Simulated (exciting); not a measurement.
# Spin-orbit splitting of the Ca 2p photoemission doublet from the 2p levels of K and Sc

## Problem

A photoelectron spectrum of a calcium compound shows the 2p level as two lines, 2p(3/2) and 2p(1/2). Whoever fits such a spectrum needs their separation and area ratio, especially where another element's lines overlap them. The separation can be estimated by treating the 2p electron as hydrogen-like in a screened nuclear field, with the screening fixed on the neighbouring elements K and Sc.

Their doublets are taken from all-electron density-functional calculations on KCl and ScF₃, in which the core levels solve the Dirac equation. Starting structures for these runs came from the Crystallography Open Database.

| quantity | symbol | value | unit | origin |
| --- | --- | --- | --- | --- |
| principal quantum number | $n$ | 2 | – | label of the shell |
| orbital quantum number | $l$ | 1 | – | label of the shell |
| atomic number of Ca | $Z$ | 20 | – | periodic table |
| atomic number of K | $Z_a$ | 19 | – | periodic table |
| 2p spin-orbit splitting of K from the Dirac core levels of an all-electron ground-state calculation on KCl | $\Delta_a$ | 2.89 | eV | computed [1] |
| atomic number of Sc | $Z_b$ | 21 | – | periodic table |
| 2p spin-orbit splitting of Sc from the Dirac core levels of an all-electron ground-state calculation on ScF₃ | $\Delta_b$ | 4.63 | eV | computed [2] |

[1] Computed: exciting, all-electron LAPW+lo DFT, PBEsol, ZORA valence, Dirac core, self-consistent field.

[2] Computed: exciting, all-electron LAPW+lo DFT, LDA, ZORA valence, Dirac core, self-consistent field.

Constants: $hc$ = 1239.8 eV nm; $e^2/4\pi\varepsilon_0$ = 14.4 eV Å; $\mathrm{Ry}$ = 13.606 eV.

1. Derive the splitting of a 2p level in the field of a charge $Z^*=Z-\sigma$, starting from the spin-orbit operator.
2. Find the screening constant $\sigma$ for K and for Sc.
3. Estimate the Ca splitting, first with the screening of K alone, then with a screening interpolated between the two neighbours.
4. Place the two lines about their centre of gravity and give their area ratio.

## Solution

### Angular part: two levels and a fixed centre

To first order in the spin-orbit coupling, an electron in a central potential energy $V(r)$ has the extra energy

$$H_{so}=\xi\,\mathbf l\cdot\mathbf s,\qquad \xi=\frac{\hbar^2}{2m^2c^2}\left\langle\frac1r\frac{dV}{dr}\right\rangle,$$

with $\mathbf l$ and $\mathbf s$ in units of $\hbar$. Squaring $\mathbf j=\mathbf l+\mathbf s$ gives

$$\mathbf l\cdot\mathbf s=\tfrac12\left[j(j+1)-l(l+1)-\tfrac34\right].$$

This equals $l/2$ for $j=l+\tfrac12$ and $-(l+1)/2$ for $j=l-\tfrac12$. The splitting is therefore

$$\Delta=\xi\left(l+\tfrac12\right).$$

The levels hold $2j+1$ states, that is $2l+2$ and $2l$. The weighted sum of the shifts is $(2l+2)\,l/2-2l\,(l+1)/2=0$, so the centre of gravity stays where it was.

### Radial part: the fourth power of the charge

The second approximation replaces the true field by that of a point charge $Z^*$, the same charge that shapes the orbital. Then

$$\frac1r\frac{dV}{dr}=\frac{Z^*e^2}{4\pi\varepsilon_0}\,\frac1{r^3}.$$

The hydrogen-like 2p radial function is

$$R(r)=\frac1{\sqrt{24}}\left(\frac{Z^*}{a_B}\right)^{5/2} r\,e^{-Z^*r/2a_B},$$

and the average needed is

$$\langle r^{-3}\rangle=\int_0^\infty R^2\,\frac{dr}{r}=\frac1{24}\left(\frac{Z^*}{a_B}\right)^5\int_0^\infty r\,e^{-Z^*r/a_B}\,dr=\frac{Z^{*3}}{24\,a_B^3},$$

since the last integral is $(a_B/Z^*)^2$. With $\hbar/mc=\alpha a_B$ and $\mathrm{Ry}=e^2/(8\pi\varepsilon_0a_B)$,

$$\xi=\frac{\alpha^2a_B^2}{2}\,\frac{Z^*e^2}{4\pi\varepsilon_0}\,\frac{Z^{*3}}{24\,a_B^3}=\frac{\alpha^2\,\mathrm{Ry}\,Z^{*4}}{24}.$$

Multiplying by $l+\tfrac12=\tfrac32$ gives

$$\Delta=K(Z-\sigma)^4,\qquad K=\frac{\alpha^2\,\mathrm{Ry}}{16},$$

where $16=n^3l(l+1)$ for $n=2$, $l=1$.

### The prefactor

With $hc=1239.8\ \mathrm{eV\,nm}=12398\ \mathrm{eV\,Å}$,

$$\alpha=\frac{e^2}{4\pi\varepsilon_0}\,\frac{2\pi}{hc}=\frac{14.4\times2\pi}{12398}=0.007298,$$

$$K=\frac{0.007298^2\times13.606\ \mathrm{eV}}{16}=4.529\times10^{-5}\ \mathrm{eV}.$$

### Screening in the two neighbours

Solving $\Delta=K(Z-\sigma)^4$ for $\sigma$ gives, for K and Sc,

$$\sigma_a=19-\left(\frac{2.89}{4.529\times10^{-5}}\right)^{1/4}=3.106,$$

$$\sigma_b=21-\left(\frac{4.63}{4.529\times10^{-5}}\right)^{1/4}=3.119.$$

These values are smaller than the screening that fixes the 2p binding energy, because spin-orbit coupling weighs the field close to the nucleus, where few electrons lie inside the orbit. The difference between them, 0.013, is hardly resolved: rounding the doublets to 0.01 eV already leaves each $\sigma$ uncertain by 0.005 to 0.007.

### The splitting in calcium

Both neighbours are one step away from Ca. With the screening of K alone,

$$\Delta^{(1)}=4.529\times10^{-5}\ \mathrm{eV}\times(20-3.106)^4=3.69\ \mathrm{eV}.$$

With $\sigma$ taken as linear in $Z$,

$$\sigma(20)=3.106+(3.119-3.106)\times\frac{20-19}{21-19}=3.112,$$

$$\Delta^{(2)}=4.529\times10^{-5}\ \mathrm{eV}\times(20-3.112)^4=3.68\ \mathrm{eV}.$$

The midpoint of the two screenings ends in a 5; rounding it up instead leaves $\Delta^{(2)}$ unchanged at this precision.

### Positions and areas of the lines

The spin-orbit constant is

$$\xi=\frac{3.68\ \mathrm{eV}}{1.5}=2.45\ \mathrm{eV}.$$

The $j=3/2$ electron level is raised, so less energy is needed to remove an electron from it. On the binding-energy scale the signs of the level shifts are reversed:

$$\delta_+=-\frac{2.45\ \mathrm{eV}}2=-1.23\ \mathrm{eV}\quad(j=3/2),$$

$$\delta_-=+\frac{2.45\ \mathrm{eV}\times2}2=+2.45\ \mathrm{eV}\quad(j=1/2).$$

If every 2p state emits with equal probability, the areas follow the numbers of states:

$$\frac{I_+}{I_-}=\frac{l+1}{l}=2.00.$$

### What the comparison tests

| quantity | estimate | reference | unit | estimate less reference |
| --- | --- | --- | --- | --- |
| splitting, two-element screening, against measurement (Ca 2p1/2 - 2p3/2 core-level doublet separation) | 3.68 | 3.55 (a) | eV | +0.13 (+3.7 %) |
| splitting, one-element screening, against the same measurement | 3.69 | 3.55 (a) | eV | +0.14 (+3.9 %) |
| splitting, against the relativistic core of a calculation on CaO | 3.68 | 3.68 (b) | eV | 0 (+0.0 %) |

(a) Measured: "Tuning of Emission Wavelength of CaS:Eu by Addition of Oxygen Using Atomic Layer Deposition" (2021, PubMed Central 8540381); XPS, monochromatic Al K-alpha; ALD film after argon ion etching of the Al2O3 cap; core-level doublet separation, not a valence-band splitting; from fitted spectra, possibly constrained; Eu-doped, ion-etched film; not quite like for like: doped.

(b) Full calculation, as in [2].

The estimate agrees with the Dirac core levels computed for CaO, but its inputs come from the same kind of calculation. The agreement tests the interpolation in $Z$, not the absolute strength of the coupling. The fourth power does contribute something: averaging the two neighbouring splittings directly would replace $Z^{*4}$ by $\tfrac12[(Z^*+1)^4+(Z^*-1)^4]=Z^{*4}+6Z^{*2}+1$, which is about 2 %, or 0.08 eV, too high.

The measured separation, from a europium-doped, ion-etched CaS film, is 0.13 eV smaller than the estimate. The CaO calculation lies above it by the same amount, so the hydrogen-like formula is not the source of the miss. Nor is the change of compound a likely one: Ca²⁺ has no open valence shell whose exchange with the core hole could disturb the doublet.

A probable cause is the magnetic interaction between the electrons, which a Dirac equation in an average electrostatic potential omits. It weakens the 2p splitting, by roughly a few percent at this atomic number, so both sign and size fit; this is argued, not shown. Relaxation around the hole should act the other way, since removing a 2p electron reduces the screening. The reference has its own weakness: it comes from fitted spectra in which the separation may have been constrained, and would then be partly an assumption of the fit.

### The limiting input

The computed doublets of K and Sc limit the accuracy. Because Ca lies midway and $\sigma$ is linear in $Z$, its effective charge is the mean of its neighbours' charges, and $K$ cancels:

$$\Delta^{1/4}=\tfrac12\left(\Delta_a^{1/4}+\Delta_b^{1/4}\right).$$

A relative error in one doublet therefore enters the result at about half its size, while an error common to both enters in full. Two inputs that are each 4 % too large would account for the whole miss.

In terms of screening, $\delta\Delta/\Delta=-4\,\delta\sigma/Z^*$. With $Z^*$ near 17, raising $\sigma$ by 0.1 lowers the splitting by about 2 %, and the measured value would need $\sigma$ larger by about 0.15. An extrapolation beyond K and Sc would be less safe, because $\sigma$ drifts as outer electrons penetrate the core and the 2p shell contracts.

For a fit of a Ca 2p spectrum, the 3.68 eV separation is a sound starting value, but it should be left free to settle one or two tenths of an eV lower.

Measured cost of this study's runs, whether or not they are used above (exciting, SCF), on shared hosts:

| level | formula | atoms | k-mesh | hardware | wall time |
| --- | --- | --- | --- | --- | --- |
| PBEsol, LAPW | KCl | 2 | 4×4×4 | 4 MPI ranks of Arm Neoverse V2 | 10 s |
| LDA, LAPW | ScF3 | 4 | 4×4×4 | 2 MPI ranks of Arm Neoverse V1 | 58 s |
| LDA, LAPW | CaO | 2 | 5×5×5 | 4 MPI ranks of Arm Neoverse V1 | 12 s |
